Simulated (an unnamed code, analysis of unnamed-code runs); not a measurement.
## V_Na in NaF (Fm-3m), charge −1

One charge state (−1) of a vacancy in NaF (Fm-3m), run in a cell of 54 host atoms with 1 Na taken out.

Main program and level: unnamed code; plane-wave PAW DFT, PBEsol; relaxation and single points of a defect supercell at fixed charge in a uniform background.

**1. The starting structure**

The cell holds 53 atoms: 26 Na and 27 F. Cell: a = 9.817 Å, b = 9.817 Å, c = 9.817 Å, α = 60.0°, β = 60.0°, γ = 60.0°. It derives from NaF (space group Fm-3m). Nearest the centre at fractional (0.667, 0.667, 0.333): F28 at 2.31 Å, F32 at 2.31 Å, F44 at 2.31 Å, F34 at 2.31 Å, F50 at 2.31 Å, F46 at 2.31 Å, Na35 at 3.27 Å, Na47 at 3.27 Å. The cell carries charge −1.

Structure file:

```xyz
53
Lattice="0.0000 6.9417 6.9417 6.9417 0.0000 6.9417 6.9417 6.9417 0.0000" Properties=species:S:1:pos:R:3 pbc="T T T"
Na    0.0000    0.0000    0.0000
F     2.3139    2.3139    2.3139
Na    2.3139    2.3139    0.0000
F     4.6278    4.6278    2.3139
Na    4.6278    4.6278    0.0000
F     6.9417    6.9417    2.3139
Na    2.3139    0.0000    2.3139
F     4.6278    2.3139    4.6278
Na    4.6278    2.3139    2.3139
F     6.9417    4.6278    4.6278
Na    6.9417    4.6278    2.3139
F     9.2556    6.9417    4.6278
Na    4.6278    0.0000    4.6278
F     6.9417    2.3139    6.9417
Na    6.9417    2.3139    4.6278
F     9.2556    4.6278    6.9417
Na    9.2556    4.6278    4.6278
F    11.5695    6.9417    6.9417
Na    0.0000    2.3139    2.3139
F     2.3139    4.6278    4.6278
Na    2.3139    4.6278    2.3139
F     4.6278    6.9417    4.6278
Na    4.6278    6.9417    2.3139
F     6.9417    9.2556    4.6278
Na    2.3139    2.3139    4.6278
F     4.6278    4.6278    6.9417
Na    4.6278    4.6278    4.6278
F     6.9417    6.9417    6.9417
Na    6.9417    6.9417    4.6278
F     9.2556    9.2556    6.9417
Na    4.6278    2.3139    6.9417
F     6.9417    4.6278    9.2556
Na    6.9417    4.6278    6.9417
F     9.2556    6.9417    9.2556
Na    9.2556    6.9417    6.9417
F    11.5695    9.2556    9.2556
Na    0.0000    4.6278    4.6278
F     2.3139    6.9417    6.9417
Na    2.3139    6.9417    4.6278
F     4.6278    9.2556    6.9417
Na    4.6278    9.2556    4.6278
F     6.9417   11.5695    6.9417
Na    2.3139    4.6278    6.9417
F     4.6278    6.9417    9.2556
Na    4.6278    6.9417    6.9417
F     6.9417    9.2556    9.2556
Na    6.9417    9.2556    6.9417
F     9.2556   11.5695    9.2556
Na    4.6278    4.6278    9.2556
F     6.9417    6.9417   11.5695
F     9.2556    9.2556   11.5695
Na    9.2556    9.2556    9.2556
F    11.5695   11.5695   11.5695
```

Screening for the image-charge correction: ε∞ = 1.89, ε0 = 5.29, from a response run on this crystal (DFPT, PBEsol) at that run's own cell.

The cell's shortest repeat is 9.8 Å.

**2. Relaxing the atoms, PBEsol**

Random displacements of about 0.05 Å break the site symmetry at the start, so that the relaxation can reach a distorted minimum if there is one. Forces are taken at the zone centre alone. The cell holds 1 electron more than the neutral one, with a uniform background that keeps it neutral on the whole.

Input file qm1.relax_smeared/input.yaml:

```yaml
crystal:
  lattice:
    - [0.0, 2.31390777, 2.31390777]
    - [2.31390777, 0.0, 2.31390777]
    - [2.31390777, 2.31390777, 0.0]
  atoms:
    - { symbol: Na, position: [0.0, 0.0, 0.0] }
    - { symbol: F, position: [0.5, 0.5, 0.5] }
  supercell: [3, 3, 3]
  defects: [{ vacancy: 50 }]
total_charge: -1
basis:
  ecutwfc: 420
  xc_grid: 2
hamiltonian:
  xc: pbesol
  pseudopotentials: { kind: paw, paw: { folder: soft_1 }, xc_functional: pbe }
kpoints:
  mp_grid: { grid: [1, 1, 1] }
scf:
  occupations: { method: fermi_dirac, width: 0.01 }
  max_iter: 60
output:
  forces: true
  charged_corrections: { epsilon: 1.89, static_epsilon: 5.29 }
relax:
  f_tol: 0.01
  max_steps: 80
  random_displacement: { amplitude: 0.05, seed: 9083 }
checkpoint:
  write: "../qm1.relax_smeared.run"
  compress: false
  write_wavefunctions: true
  write_every: 100000
```

Command:

```bash
> dft run input.yaml --threads 4 --pin off --max-ram 7536MiB --backend cpu --events-out ev --progress --plain --runs-dir out
```

Numbers of over 12 decimals in the logs are rounded to 6 here.

What it wrote:

```text
[... repeated set-up lines and file paths are left out, and long positions are rounded to six places ...]
Engine: dft, aarch64-unknown-linux-gnu
Pseudopotentials: kind: paw
Pseudopotential: Na, paw, valence charge 9, recommended cutoff 420 eV (normal), soft_1/Na.paw
Pseudopotential: F, paw, valence charge 7, recommended cutoff 420 eV (normal), soft_1/F.paw
Functional definition: PBEsol
  exchange = pbesol_x
  correlation = pbesol_c
Crystal: 53 atoms, lattice volume = 669.009 Å³
Basis set: ecut = 420 eV, 13107 PW (Γ), exchange–correlation on 144×144×144 points (8 copies of the dense FFT grid, shifted against one another)
Bands: 265, of which v1, the nominal top of the filled ones, is band 212 counted from 1 (211 counted from 0)
Symmetry: 1 space group operations
k-points: 1
Non-local potential: Na, projectors of the file, l = 0: 3, l = 1: 2, l = 2: 1
Non-local potential: F, projectors of the file, l = 0: 2, l = 1: 2, l = 2: 1
PAW form: soft (Blöchl's): semilocal exchange-correlation on the pseudo side does not see the compensation charge
PAW frozen core: Na, regenerated for the run's functional, and the local potential with it (the file was generated under x = pbe(κ = 0.804, μ = 0.219515), c = pbe(β = 0.066725))
PAW frozen core: F, regenerated for the run's functional, and the local potential with it (the file was generated under x = pbe(κ = 0.804, μ = 0.219515), c = pbe(β = 0.066725))
PAW one-centre angular grid: Na, 110 points (default); XC on 64 Gauss nodes
PAW one-centre angular grid: F, 110 points (default); XC on 64 Gauss nodes
Initial density: superposition of atomic densities (chi_scale 0.1, normalization cell, long waves kept (reshape's long-wave potential 0.39 eV rms))
Initial wavefunctions: pseudopotential atomic-orbital guess
Functional: x = pbesol(κ = 0.804, μ = 0.123457), c = pbesol(β = 0.046)
SCF iter   1: F=—  HF=-60117.967920 eV  |F-HF|=—  |Δ(HF+E_count)|=         —  Δρ=2.09e-1  dr2=2.11e2  ethr=3.10e-3  ⟨swp⟩=6.0  Hψ=970  notcnv=0
preconditioner: auto → Resta (q_TF=auto, 2.529 Å⁻¹)  ε∞=3.1  [insulator: Δε(μ)=1.485 eV  Ē_g=14.425 eV  σ=0.010 eV  W_gap=1.00  n_scr=168 (ndim 8)  ℏωp=21.0 eV  f_vac=0.009  D(μ)=0.00/eV (n_scr^D=0)  ε∞_Penn≈3.1]
SCF iter   2: F=—  HF=-60056.669075 eV  |F-HF|=—  |Δ(HF+E_count)|=    6.13e1  Δρ=5.87e-2  dr2=2.57e1  ethr=3.10e-3  ⟨swp⟩=3.0  Hψ=535  notcnv=0  defer=44
SCF iter   3: F=—  HF=-60048.110753 eV  |F-HF|=—  |Δ(HF+E_count)|=    8.56e0  Δρ=1.69e-2  dr2=2.37e0  ethr=3.10e-3  ⟨swp⟩=3.0  Hψ=424  notcnv=0  defer=44
SCF iter   4: F=—  HF=-60047.235414 eV  |F-HF|=—  |Δ(HF+E_count)|=   8.75e-1  Δρ=3.09e-3  dr2=5.48e-2  ethr=5.60e-4  ⟨swp⟩=3.0  Hψ=526  notcnv=0  defer=44
SCF iter   5: F=—  HF=-60047.246900 eV  |F-HF|=—  |Δ(HF+E_count)|=   1.15e-2  Δρ=1.33e-3  dr2=8.27e-3  ethr=1.29e-5  ⟨swp⟩=3.0  Hψ=446  notcnv=0  defer=44
SCF iter   6: F=—  HF=-60047.252140 eV  |F-HF|=—  |Δ(HF+E_count)|=   5.24e-3  Δρ=2.02e-4  dr2=5.73e-4  ethr=1.95e-6  ⟨swp⟩=4.0  Hψ=446  notcnv=0  defer=44
SCF iter   7: F=—  HF=-60047.253515 eV  |F-HF|=—  |Δ(HF+E_count)|=   1.37e-3  Δρ=6.78e-5  dr2=4.68e-5  ethr=1.35e-7  ⟨swp⟩=2.0  Hψ=316  notcnv=0  defer=44
SCF iter   8: F=—  HF=-60047.253541 eV  |F-HF|=—  |Δ(HF+E_count)|=   2.62e-5  Δρ=3.16e-5  dr2=4.62e-6  ethr=1.10e-8  ⟨swp⟩=3.0  Hψ=517  notcnv=0  defer=44
SCF iter   9: F=-60047.253542 eV  HF=-60047.253542 eV  |F-HF|=2.69e-7  |Δ(HF+E_count)|=   6.29e-7  Δρ=9.36e-6  dr2=5.74e-7  ethr=5.90e-10  ⟨swp⟩=4.0  Hψ=711  notcnv=0
SCF 1 converged in 9 iterations: F = -60047.253542 eV  dr2 = 5.74e-7
  greatest PAW one-centre occupation: 0.999 electrons in one spin orbital (limit 2), on the Na atom at site 38 (counted from 0), in its partial waves of l = 0
relax step   1: F+E_penalty+E_count = -60047.25354185 eV  Δ(F+E_penalty+E_count) = +0.000e0 eV  max|allowed force component| = 9.116e-1 eV/Å  Δτ_max = 0.0000 Å  (9 SCF iters, dr2 threshold 2.50e-6 eV, accepted)
[... the SCF cycles and remarks between the steps are left out from here to the last step ...]
relax step   2: F+E_penalty+E_count = -60047.93554800 eV  Δ(F+E_penalty+E_count) = -6.820e-1 eV  max|allowed force component| = 3.646e-1 eV/Å  Δτ_max = 0.1435 Å  (6 SCF iters, dr2 threshold 5.19e-5 eV, accepted)
relax step   3: F+E_penalty+E_count = -60048.10714958 eV  Δ(F+E_penalty+E_count) = -1.716e-1 eV  max|allowed force component| = 6.326e-3 eV/Å  Δτ_max = 0.0634 Å  (6 SCF iters, dr2 threshold 8.31e-6 eV, accepted)
iter 1 solved again at ethr=8.92e-10 eV; its pass at ethr=3.10e-3 eV (dr2=3.78e-6 eV) is discarded
SCF iter   1: F=—  HF=-60048.107205 eV  |F-HF|=—  |Δ(HF+E_count)|=         —  Δρ=2.76e-5  dr2=3.77e-6  ethr=8.92e-10  ⟨swp⟩=1.0  Hψ=710  notcnv=0  defer=44
SCF iter   2: F=—  HF=-60048.107150 eV  |F-HF|=—  |Δ(HF+E_count)|=   5.49e-5  Δρ=9.69e-6  dr2=9.51e-7  ethr=8.90e-10  ⟨swp⟩=2.0  Hψ=433  notcnv=0  defer=44
SCF iter   3: F=—  HF=-60048.107151 eV  |F-HF|=—  |Δ(HF+E_count)|=   4.48e-7  Δρ=5.77e-6  dr2=3.45e-7  ethr=2.24e-10  ⟨swp⟩=2.0  Hψ=298  notcnv=0  defer=44
SCF iter   4: F=-60048.107151 eV  HF=-60048.107151 eV  |F-HF|=1.04e-8  |Δ(HF+E_count)|=   3.17e-7  Δρ=3.41e-6  dr2=5.16e-8  ethr=2.36e-11  ⟨swp⟩=2.0  Hψ=881  notcnv=0
SCF 4 converged in 4 iterations: F = -60048.107151 eV  dr2 = 5.16e-8
relax step   4: F+E_penalty+E_count = -60048.10715117 eV  Δ(F+E_penalty+E_count) = -1.597e-6 eV  max|allowed force component| = 6.115e-3 eV/Å  Δτ_max = 0.0000 Å  (4 SCF iters, accepted)
NSCF: frozen V_eff on 1 k-points
the band table was solved once a step of the walk had ended and its energy, with any forces and stress, was formed, with the checks that follow a solve (980 applications of the Hamiltonian). They found nothing against the state; [...]
SCF converged after 4 iterations
Free energy (F): -60048.107151 eV
Harris-Foulkes:  -60048.107151 eV  (|F-HF|=1.04e-8)
Internal energy: -60048.107151 eV  (E = F + TS)
E sigma→0 (E₀):  -60048.107151 eV
Fermi energy:    3.861465 eV
--- Per-component energies (eV) ---
  E_band       = -6222.304059
  E_kinetic    = 8320.892123
  E_local      = -49645.427897  (includes V_loc(G=0)·N_el)
  E_nonlocal   = 9616.647423
  E_hartree    = 16946.173583
  E_xc         = -3031.279786
  E_vxc        = -3915.130866  (∫ρ·V_xc dr)
  E_paw        = -12715.683763  (= ΣΔE_a)
  E_vpaw       = -4491.660814  (= ΣTr[D̂ρ^β])
  E_aug_tail   = 0.020034  (compensation charges beyond the density's cutoff)
  E_ewald      = -29542.016860
  E_core_change = 2.567991  (= ΣΔE_core)
  E_smearing   = -0.000000  (= −TS)
  E_closure    = -0.000000  (closes the sum)
  E_deformation_potential = -12.540027  (in the stress; not in F)
  Σ components = -60048.107151   (vs F -60048.107151, Δ=0.00e0)
--- Forces (eV/Å), atoms counted from 1 ---
  atom   1  Na    -0.00483777     0.00234294    -0.00359443
  atom   2  F     -0.00222289    -0.00381735     0.00196595
  [... 25 atoms left out ...]
  atom  28  F     -0.00059922    -0.00079076     0.00290754
  [... 3 atoms left out ...]
  atom  32  F     -0.00011785     0.00310506     0.00072684
  atom  33  Na     0.00071786    -0.00068002     0.00027892
  atom  34  F      0.00022141     0.00238234    -0.00016639
  atom  35  Na     0.00238839    -0.00146889    -0.00607093
  [... 8 atoms left out ...]
  atom  44  F      0.00273215     0.00050262    -0.00000131
  [... 1 atom left out ...]
  atom  46  F     -0.00054664    -0.00041367     0.00094871
  atom  47  Na    -0.00065781    -0.00125296    -0.00175455
  [... 2 atoms left out ...]
  atom  50  F     -0.00024442    -0.00095222    -0.00325084
  [... 1 atom left out ...]
  atom  52  Na    -0.00496414    -0.00054795     0.00025213
  [... 1 atom left out ...]
  max |Σ_I F_I| component: 1.34e-5 eV/Å
--- Charged-cell corrections in eV (Makov–Payne, q = -1.000 e, ε = 5.290) ---
  F (periodic)     = -60048.107151  (uncorrected; the corrections below are reported, never added to it)
  E_corr1          = +0.449464  (monopole, q²α_M/2εL)
  F Makov-Payne    = -60047.657687  (F + E_corr1; no measured alignment; for a localised charge, not one spread in a band: unchecked)
  no potential alignment in this run, which stands beside a crystal: run the host's input off dft write-host-input, and read the two finished runs by dft place-levels (neither reads a slab, a wire or a sheet, whose cell leaves a vacuum)
--- Band table (eV) ---
  k-point 0: bands = ["-46.2377", "-46.2371", "-46.2334", "-46.2332", [... 257 left out ...] "14.7109", "14.7836", "14.7839", "14.7845"]
--- Relaxed structure (4 steps of the walk, 4 accepted, 0 SCFs on fresh bases) ---
  F+E_penalty+E_count = -60048.10715117 eV   max|allowed force component| = 6.115e-3 eV/Å
  atoms:
    - { symbol: Na, position: [0.001375, 0.001727, -0.001353] }
    - { symbol: F, position: [0.166622, 0.166675, 0.167203] }
    [... 25 atoms left out ...]
    - { symbol: F, position: [0.488910, 0.488818, 0.511265] }
    [... 3 atoms left out ...]
    - { symbol: F, position: [0.488667, 0.844498, 0.155774] }
    - { symbol: Na, position: [0.340889, 0.666626, 0.333524] }
    - { symbol: F, position: [0.488840, 0.844542, 0.511092] }
    - { symbol: Na, position: [0.341245, 0.666730, 0.658918] }
    [... 8 atoms left out ...]
    - { symbol: F, position: [0.844425, 0.488974, 0.155518] }
    [... 1 atom left out ...]
    - { symbol: F, position: [0.844226, 0.488969, 0.511369] }
    - { symbol: Na, position: [0.666664, 0.340992, 0.659272] }
    [... 2 atoms left out ...]
    - { symbol: F, position: [0.844542, 0.844484, 0.155638] }
    [... 1 atom left out ...]
    - { symbol: Na, position: [0.666496, 0.666805, 0.659399] }
    [... 1 atom left out ...]
```

Wall time 18 s (4 threads of Arm Neoverse V1, shared host); peak memory 0.91 GiB; 60 s of CPU time.

Relaxation path:

| step | energy less that of the first step (eV) | largest force component (eV/Å) |
| --- | --- | --- |
| 1 | 0.0000 | 0.9116 |
| 2 | -0.6820 | 0.3646 |
| 3 | -0.8536 | 0.0063 |
| 4 | -0.8536 | 0.0061 |

The atoms that moved most (Å, from the sites as typed, ahead of the random displacement):

| atom | dx | dy | dz | length |
| --- | --- | --- | --- | --- |
| F50 | 0.000 | 0.001 | 0.155 | 0.155 |
| F44 | -0.155 | -0.001 | 0.000 | 0.155 |
| F32 | 0.001 | -0.155 | -0.001 | 0.155 |
| F28 | -0.001 | 0.001 | -0.155 | 0.155 |
| F46 | 0.001 | 0.154 | -0.001 | 0.154 |
| F34 | 0.154 | -0.001 | 0.000 | 0.154 |
| Na37 | 0.001 | 0.055 | -0.055 | 0.078 |
| Na35 | -0.055 | 0.000 | 0.055 | 0.078 |

The largest force component ends at 0.0061 eV/Å, within the tolerance of 0.01 eV/Å. The energy fell by 0.85 eV, counted from the randomly displaced start.

Neighbours of the ideal centre at the end:

| atom | distance (Å) |
| --- | --- |
| F44 | 2.468 |
| F32 | 2.468 |
| F46 | 2.468 |
| F28 | 2.469 |
| F34 | 2.469 |
| F50 | 2.469 |
| Na37 | 3.194 |
| Na9 | 3.195 |
| Na15 | 3.195 |
| Na49 | 3.195 |
| Na35 | 3.195 |
| Na45 | 3.197 |
| Na39 | 3.197 |
| Na33 | 3.197 |
| Na13 | 3.198 |
| Na47 | 3.198 |

(Continued in part 2 of 2.)

[Logs are printed without paths, hosts, clocks, repeated set-up lines and the standing remarks that a program may print on its own settings, such as how far it seeks lower states.]

[Hosts, paths, dates, database ids (printed as entryN), source tags and the programs' standing remarks are cut or masked in the printed files.]

[A defect's name tells the site on which it was built; relaxed atoms can leave that site.]

[For some hosts the program warned that the k-mesh of the response run may be too coarse for force constants and the static dielectric constant; such warnings are not shown here.]
